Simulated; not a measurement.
# Cost against accuracy in the optics of CdTe

How far do the settings move the optical read-outs of CdTe? The cell comes from an older database entry, whose edges can differ from later determinations, mostly by under a per cent.

Program: an electronic-structure code. Level of theory: DFT, PBE, plane-wave PAW, default files, scalar-relativistic, independent-particle optical response without local fields. Results are calculated unless marked as measured.

The database entry behind the starting cell differs from later determinations by our own check (an axis about 1.1 % short against later determinations), so it need not match the best structure at ambient conditions.

In doubt: masses and optical values from hybrid runs of this build are listed as unsure, which bears on optical spectra.

**1. Set-up**

The structure is cubic, space group F-43m (No. 216). The conventional cell has a = 6.410 Å, b = 6.410 Å, c = 6.410 Å, α = 90.00°, β = 90.00°, γ = 90.00°. Nearest to Te lie 4 Cd at 2.78 Å. Cd has 4 Te at 2.78 Å nearest. Farther neighbours and most contacts between anions are not listed.

**2. Spectrum**

The spectrum is a sum over vertical transitions between filled and empty bands at the fixed density, so many empty bands are needed.

File input.yaml:

```yaml
crystal:
  lattice:
    - [0.0, 3.205, 3.205]
    - [3.205, 0.0, 3.205]
    - [3.205, 3.205, 0.0]
  atoms:
    - { symbol: Te, position: [0.75, 0.75, 0.75] }
    - { symbol: Cd, position: [0.0, 0.0, 0.0] }
kpoints:
  mp_grid: { grid: [6, 6, 6] }
scf:
  occupations: { method: fixed }
hamiltonian:
  xc: pbe
  pseudopotentials: { kind: paw }
output:
  optics:
    e_range: [0, 20]
    de: 0.05
    sigma: 0.1
    nscf_kmesh: { grid: [8, 8, 8] }
    bands: { spectra_wanted_up_to: 20 }
```

The run is started by

```
$ dft run input.yaml --threads 4 --pin off --max-ram 8192MiB --backend cpu --events-out ev --progress --plain --runs-dir out
```

Numbers of over 12 decimals in the logs are rounded to 6 here.

What it wrote:

```text
[...]
Crystal: 2 atoms, lattice volume = 65.844 Å³
Basis set: ecut = 420 eV, 1243 PW (Γ)
Bands: 22, of which v1, the nominal top of the filled ones, is band 18 counted from 1 (17 counted from 0)
[...]
Space group: F-43m (ITA 216), of the structure as read, at distance tolerance 4.0e-5 Å
k-points: 16 of 216 (time reversal used)
[...]
preconditioner: auto → none  [insulator: Δε(μ)=0.855 eV  Ē_g=11.556 eV  n_scr=14 (ndim 8)  ℏωp=19.4 eV  f_vac=0.179  ε∞_Penn≈3.8]
[...]
SCF 1 converged in 8 iterations: F = -15235.253100 eV  dr2 = 7.45e-12
[...]
SCF converged after 8 iterations
Free energy (F): -15235.253100 eV
[...]
Fermi energy:    7.941579 eV
[...]
(head of the table of spectra)
# eps_inf(xx yy zz) = 9.006835 9.006835 9.006835
# eps_inf_bands = all
# eps_inf_summed_bands(xx yy zz) = 8.916830 8.916830 8.916830
# eps_inf_completed(xx yy zz) = 9.006835 9.006835 9.006835
# k_sum = mesh_cells
# eps2_relative_error = 0.0018
# eps_inf_relative_error = 0.0037
# f_sum_n_eff(xx yy zz) = 20.179081 20.179081 20.179081 of n_electrons = 36.000000
# f_sum_n_eff_momentum_only(xx yy zz) = 10.254139 10.254139 10.254139
# n_bands = 50
# n_bands_set_by = photon_energy
# valid_up_to_ev = 29.706752
# evaluated_top_ev = 134.250000
# all_electron_strengths = true
# band_completion = completed
# lanczos_steps = 7
# wanted_up_to_ev = 20.000000
# change_inside_cells = 0.0004 (estimated)
```

It took 13 s on 4 threads of AMD EPYC 7R43, shared host; peak memory 0.81 GiB; 49 s of CPU time.

Numbers from this step:

```
electronic dielectric constant ε∞, mean over x, y and z (by symmetry where fewer were run)                                                          : 9.007
absorption onset, first axis (α over 10⁴ cm⁻¹, or the direct gap if that lies higher)                                                               : 0.9528 eV
main peak of Im epsilon, first axis                                                                                                                 : 4.531 eV
centre of weight of the strongest loss peak in the window                                                                                           : 13.63 eV
photocurrent from vertical transitions in a film 500 nm thick on a perfect mirror (two passes), AM1.5G, no front reflection, all carriers collected : 48.85 mA/cm²
least direct gap on the mesh                                                                                                                        : 0.8718 eV
bands summed                                                                                                                                        : 50
spectra valid up to                                                                                                                                 : 29.71 eV
program's estimate of the k-sum error in Im epsilon                                                                                                 : 0.18 %
electrons in the f-sum                                                                                                                              : 20.18
```

The Im ε, any direction has structure finer than the step of the table below, so its rows give means over 1 eV, whole bins alone (the curve runs from 0 to 20 eV). Peaks (eV: height): 2.8: 9.86, 4.5: 22.3, 5.8: 10.8.

Table of Im ε, any direction by photon energy; means over each step:

| photon energy (eV) | Im ε, any direction |
| --- | --- |
| 1 | 0.750 |
| 2 | 2.56 |
| 3 | 8.13 |
| 4 | 9.65 |
| 5 | 11.6 |
| 6 | 7.97 |
| 7 | 4.15 |
| 8 | 2.11 |
| 9 | 1.44 |
| 10 | 1.03 |
| 11 | 0.949 |
| 12 | 0.668 |
| 13 | 0.726 |
| 14 | 0.685 |
| 15 | 0.428 |
| 16 | 0.436 |
| 17 | 0.394 |
| 18 | 0.364 |
| 19 | 0.411 |

**3. Base functional on a coarse mesh, 6×6×6**

To tell the functional's effect from that of the sum over k, the base functional is repeated as a sum at the points of a coarse mesh.

input.yaml, the sections that differ from step 2:

```yaml
kpoints:
  mp_grid: { grid: [5, 5, 5] }
scf:
  occupations: { method: fixed }
  n_extra_bands: 12
output:
  optics:
    e_range: [0, 12]
    de: 0.05
    sigma: 0.2
    nscf_kmesh: { grid: [6, 6, 6] }
    kdotp_interpolation: "off"
    bands: scf
# crystal, hamiltonian: as in step 2
```

What it wrote:

```text
[...]
Crystal: 2 atoms, lattice volume = 65.844 Å³
Basis set: ecut = 420 eV, 1243 PW (Γ)
Bands: 30, of which v1, the nominal top of the filled ones, is band 18 counted from 1 (17 counted from 0)
[...]
k-points: 10 of 125 (time reversal used)
[...]
SCF 1 converged in 8 iterations: F = -15235.240136 eV  dr2 = 1.40e-12
[...]
SCF converged after 8 iterations
Free energy (F): -15235.240136 eV
[...]
Fermi energy:    7.947628 eV
[...]
(head of the table of spectra)
# eps_inf(xx yy zz) = 12.581378 12.581378 12.581378
# eps_inf_bands = summed_by_request
# eps_inf_summed_bands(xx yy zz) = 12.581378 12.581378 12.581378
# k_sum = mesh_points (output.optics.kdotp_interpolation: off)
# eps_inf_relative_error = 0.4339
# f_sum_n_eff(xx yy zz) = 11.898949 11.898949 11.898949 of n_electrons = 36.000000
# f_sum_n_eff_momentum_only(xx yy zz) = 7.879875 7.879875 7.879875
# n_bands = 30
# valid_up_to_ev = 14.956808
# evaluated_top_ev = 122.200000
# all_electron_strengths = true
```

The job ended after 2.1 s (4 threads; peak memory 0.39 GiB; 6.3 s of CPU time).

Read-outs, printed or worked out from the files:

* electronic dielectric constant ε∞, mean over x, y and z (by symmetry where fewer were run): 12.58
* least direct gap on the mesh: 0.8691 eV
* bands summed: 30
* spectra valid up to: 14.96 eV
* electrons in the f-sum: 11.90

The sum runs over mesh points 0.28 Å⁻¹ apart with no interpolation, so peaks are partly noise of the mesh and static values carry its error.

The runs together. The Im ε by photon energy; read off at these points:

| photon energy (eV) | base run | base functional on a coarse mesh, 6×6×6 |
| --- | --- | --- |
| 0.00 | 0 | 0 |
| 0.50 | 0 | 0.442 |
| 1.00 | 0.855 | 8.69 |
| 1.50 | 1.64 | 7.4e-4 |
| 2.00 | 2.33 | 4.93 |
| 2.50 | 4.80 | 9.70 |
| 2.80 | 9.86 | 7.74 |
| 3.00 | 8.81 | 4.59 |
| 3.50 | 7.13 | 2.60 |
| 4.00 | 7.32 | 17.9 |
| 4.50 | 22.0 | 17.5 |
| 5.00 | 9.71 | 6.40 |
| 5.50 | 6.86 | 7.14 |
| 5.80 | 10.8 | 10.1 |
| 6.00 | 8.74 | 12.3 |
| 6.50 | 5.48 | 6.01 |
| 7.00 | 4.09 | 4.32 |
| 7.50 | 2.99 | 3.20 |
| 8.00 | 1.94 | 1.76 |
| 8.50 | 1.58 | 1.01 |
| 9.00 | 1.49 | 1.66 |
| 9.50 | 1.25 | 1.73 |
| 10.00 | 0.985 | 0.576 |
| 10.50 | 0.971 | 1.16 |
| 11.00 | 0.920 | 1.26 |
| 11.50 | 0.864 | 0.526 |
| 12.00 | 0.600 | 0.800 |
| 12.50 | 0.627 | - |
| 13.00 | 0.799 | - |
| 13.50 | 0.699 | - |
| 14.00 | 0.744 | - |
| 14.50 | 0.476 | - |
| 15.00 | 0.419 | - |
| 15.50 | 0.442 | - |
| 16.00 | 0.443 | - |
| 16.50 | 0.459 | - |
| 17.00 | 0.390 | - |
| 17.50 | 0.359 | - |
| 18.00 | 0.364 | - |
| 18.50 | 0.383 | - |
| 19.00 | 0.396 | - |
| 19.50 | 0.376 | - |
| 20.00 | 0.409 | - |

ε∞ goes from 9.01 to 12.6 and the least direct gap goes from 0.872 to 0.869 eV, in 16 % of the base run's time. The lines are 0.2 eV wide here and 0.1 eV there, which moves peaks by itself. This run lacks the estimate for the higher bands; the summed bands alone gave 8.92 in the other.

**4. Hybrid HSE06**

A hybrid functional mixes in exact exchange, which opens the gap towards quasiparticle values at a higher cost.

This step: DFT, HSE06, plane-wave PAW, default files, scalar-relativistic, independent-particle optical response without local fields.

input.yaml, as its differences from that of step 3:

```diff
@@ -14,3 +14,3 @@
 hamiltonian:
-  xc: pbe
+  xc: hse06
   pseudopotentials: { kind: paw }
@@ -22,3 +22,2 @@
     nscf_kmesh: { grid: [6, 6, 6] }
-    kdotp_interpolation: "off"
     bands: scf
```

What it wrote:

```text
[...]
Crystal: 2 atoms, lattice volume = 65.844 Å³
Basis set: ecut = 420 eV, 1243 PW (Γ)
Bands: 30, of which v1, the nominal top of the filled ones, is band 18 counted from 1 (17 counted from 0)
[...]
k-points: 10 of 125 (time reversal used)
[...]
SCF 4 converged in 3 iterations: F = -15243.579666 eV  dr2 = 7.98e-12
[...]
Free energy (F): -15243.579666 eV
[...]
Fermi energy:    7.454034 eV
[...]
(head of the table of spectra)
# eps_inf(xx yy zz) = 7.143929 7.143929 7.143929
# eps_inf_bands = summed_by_request
# eps_inf_summed_bands(xx yy zz) = 7.143929 7.143929 7.143929
# k_sum = mesh_points (a hybrid's exchange is known at the k-points alone)
# f_sum_n_eff(xx yy zz) = 12.925441 12.925441 12.925441 of n_electrons = 36.000000
# f_sum_n_eff_momentum_only(xx yy zz) = 6.896441 6.896441 6.896441
# n_bands = 30
# valid_up_to_ev = 9.194270
# loss_band_truncation_warned_of = loss_summed_bands_xx loss_summed_bands_yy loss_summed_bands_zz
# evaluated_top_ev = 128.950000
# all_electron_strengths = true
```

Wall time 5.9 min (4 threads); peak memory 1.5 GiB; 22 min of CPU time.

This step gave:

```
electronic dielectric constant ε∞, mean over x, y and z (by symmetry where fewer were run) : 7.144
least direct gap on the mesh                                                               : 1.753 eV
spectra valid up to                                                                        : 9.194 eV
electrons in the f-sum                                                                     : 12.93
```

The sum runs over mesh points 0.28 Å⁻¹ apart with no interpolation, so peaks are partly noise of the mesh and static values carry its error.

The runs together. Table of Im ε by photon energy; read off at these points:

| photon energy (eV) | yardstick | hybrid HSE06 |
| --- | --- | --- |
| 0.00 | 0 | 0 |
| 0.50 | 0.442 | 0 |
| 0.85 | 13.2 | 0 |
| 1.00 | 8.69 | 0 |
| 1.50 | 7.4e-4 | 0.833 |
| 2.00 | 4.93 | 0.907 |
| 2.50 | 9.70 | 0.00476 |
| 2.65 | 13.9 | 0.160 |
| 3.00 | 4.59 | 7.41 |
| 3.50 | 2.60 | 9.87 |
| 4.00 | 17.9 | 4.99 |
| 4.50 | 17.5 | 3.52 |
| 5.00 | 6.40 | 16.7 |
| 5.50 | 7.14 | 11.7 |
| 6.00 | 12.3 | 7.92 |
| 6.50 | 6.01 | 6.93 |
| 6.90 | 4.46 | 11.1 |
| 7.00 | 4.32 | 10.2 |
| 7.50 | 3.20 | 5.89 |
| 8.00 | 1.76 | 3.25 |
| 8.50 | 1.01 | 3.19 |
| 9.00 | 1.66 | 1.63 |
| 9.50 | 1.73 | - |
| 10.00 | 0.576 | - |
| 10.50 | 1.16 | - |
| 11.00 | 1.26 | - |
| 11.50 | 0.526 | - |
| 12.00 | 0.800 | - |

Against “base functional on a coarse mesh, 6×6×6”: ε∞ goes from 12.6 to 7.14 and the least direct gap goes from 0.869 to 1.75 eV, at 169 times that run's time.

**5. Functional LDA**

The cell stays as it is, so only the potential changes with the functional.

This step: DFT, LDA, plane-wave PAW, default files, scalar-relativistic, independent-particle optical response without local fields.

File input.yaml:

```yaml
crystal:
  lattice:
    - [0.0, 3.205, 3.205]
    - [3.205, 0.0, 3.205]
    - [3.205, 3.205, 0.0]
  atoms:
    - { symbol: Te, position: [0.75, 0.75, 0.75] }
    - { symbol: Cd, position: [0.0, 0.0, 0.0] }
kpoints:
  mp_grid: { grid: [6, 6, 6] }
scf:
  occupations: { method: fixed }
hamiltonian:
  xc: lda
  pseudopotentials: { kind: paw }
output:
  optics:
    e_range: [0, 20]
    de: 0.05
    sigma: 0.1
    nscf_kmesh: { grid: [8, 8, 8] }
    bands: { spectra_wanted_up_to: 20 }
```

What it wrote:

```text
[...]
Crystal: 2 atoms, lattice volume = 65.844 Å³
Basis set: ecut = 420 eV, 1243 PW (Γ)
Bands: 22, of which v1, the nominal top of the filled ones, is band 18 counted from 1 (17 counted from 0)
[...]
k-points: 16 of 216 (time reversal used)
[...]
SCF 1 converged in 9 iterations: F = -14945.804168 eV  dr2 = 3.74e-14
[...]
SCF converged after 9 iterations
Free energy (F): -14945.804168 eV
[...]
Fermi energy:    7.621043 eV
[...]
(head of the table of spectra)
# eps_inf(xx yy zz) = 9.946896 9.946896 9.946896
# eps_inf_bands = all
# eps_inf_summed_bands(xx yy zz) = 9.856661 9.856661 9.856661
# eps_inf_completed(xx yy zz) = 9.946896 9.946896 9.946896
# k_sum = mesh_cells
# eps2_relative_error = 0.0019
# eps_inf_relative_error = 0.0037
# f_sum_n_eff(xx yy zz) = 20.281906 20.281906 20.281906 of n_electrons = 36.000000
# f_sum_n_eff_momentum_only(xx yy zz) = 10.291236 10.291236 10.291236
# n_bands = 50
# n_bands_set_by = photon_energy
# valid_up_to_ev = 29.596484
# evaluated_top_ev = 133.850000
# all_electron_strengths = true
# band_completion = completed
# lanczos_steps = 7
# wanted_up_to_ev = 20.000000
# change_inside_cells = 0.0004 (estimated)
```

Wall time 13 s (4 threads); peak memory 0.8 GiB.

This step gave:

| Item | Value |
| --- | --- |
| electronic dielectric constant ε∞, mean over x, y and z (by symmetry where fewer were run) | 9.947 |
| absorption onset, first axis (α over 10⁴ cm⁻¹, or the direct gap if that lies higher) | 0.7129 eV |
| main peak of Im epsilon, first axis | 4.409 eV |
| centre of weight of the strongest loss peak in the window | 13.58 eV |
| photocurrent from vertical transitions in a film 500 nm thick on a perfect mirror (two passes), AM1.5G, no front reflection, all carriers collected | 57.72 mA/cm² |
| least direct gap on the mesh | 0.6087 eV |
| bands summed | 50 |
| spectra valid up to | 29.60 eV |
| program's estimate of the k-sum error in Im epsilon | 0.19 % |
| electrons in the f-sum | 20.28 |

The Im ε has structure finer than the step of the table below, so its rows give means over 1 eV, whole bins alone (the curve runs from 0 to 20 eV). Peaks (eV: height): base run 2.8: 9.86, 4.5: 22.3, 5.8: 10.8; functional LDA 2.6: 10.6, 4.4: 23.1, 5.7: 10.8.

The runs together. Table of Im ε by photon energy; means over each step:

| photon energy (eV) | base run | functional LDA |
| --- | --- | --- |
| 1 | 0.750 | 1.38 |
| 2 | 2.56 | 3.73 |
| 3 | 8.13 | 8.62 |
| 4 | 9.65 | 11.6 |
| 5 | 11.6 | 9.95 |
| 6 | 7.97 | 7.82 |
| 7 | 4.15 | 3.93 |
| 8 | 2.11 | 1.97 |
| 9 | 1.44 | 1.38 |
| 10 | 1.03 | 1.01 |
| 11 | 0.949 | 0.943 |
| 12 | 0.668 | 0.643 |
| 13 | 0.726 | 0.743 |
| 14 | 0.685 | 0.677 |
| 15 | 0.428 | 0.427 |
| 16 | 0.436 | 0.448 |
| 17 | 0.394 | 0.386 |
| 18 | 0.364 | 0.371 |
| 19 | 0.411 | 0.414 |

ε∞ goes from 9.01 to 9.95, the least direct gap goes from 0.872 to 0.609 eV, the onset goes from 0.953 to 0.713 eV and the main peak goes from 4.53 to 4.41 eV, at about the same cost.

[end of part 1 of 2]

[Logs are printed without paths, hosts, clocks, repeated set-up lines and the standing remarks that a program may print on its own settings, such as how far it seeks lower states.]

[Hosts, paths, dates, database ids (printed as entryN), source tags and the programs' standing remarks are cut or masked in the printed files.]
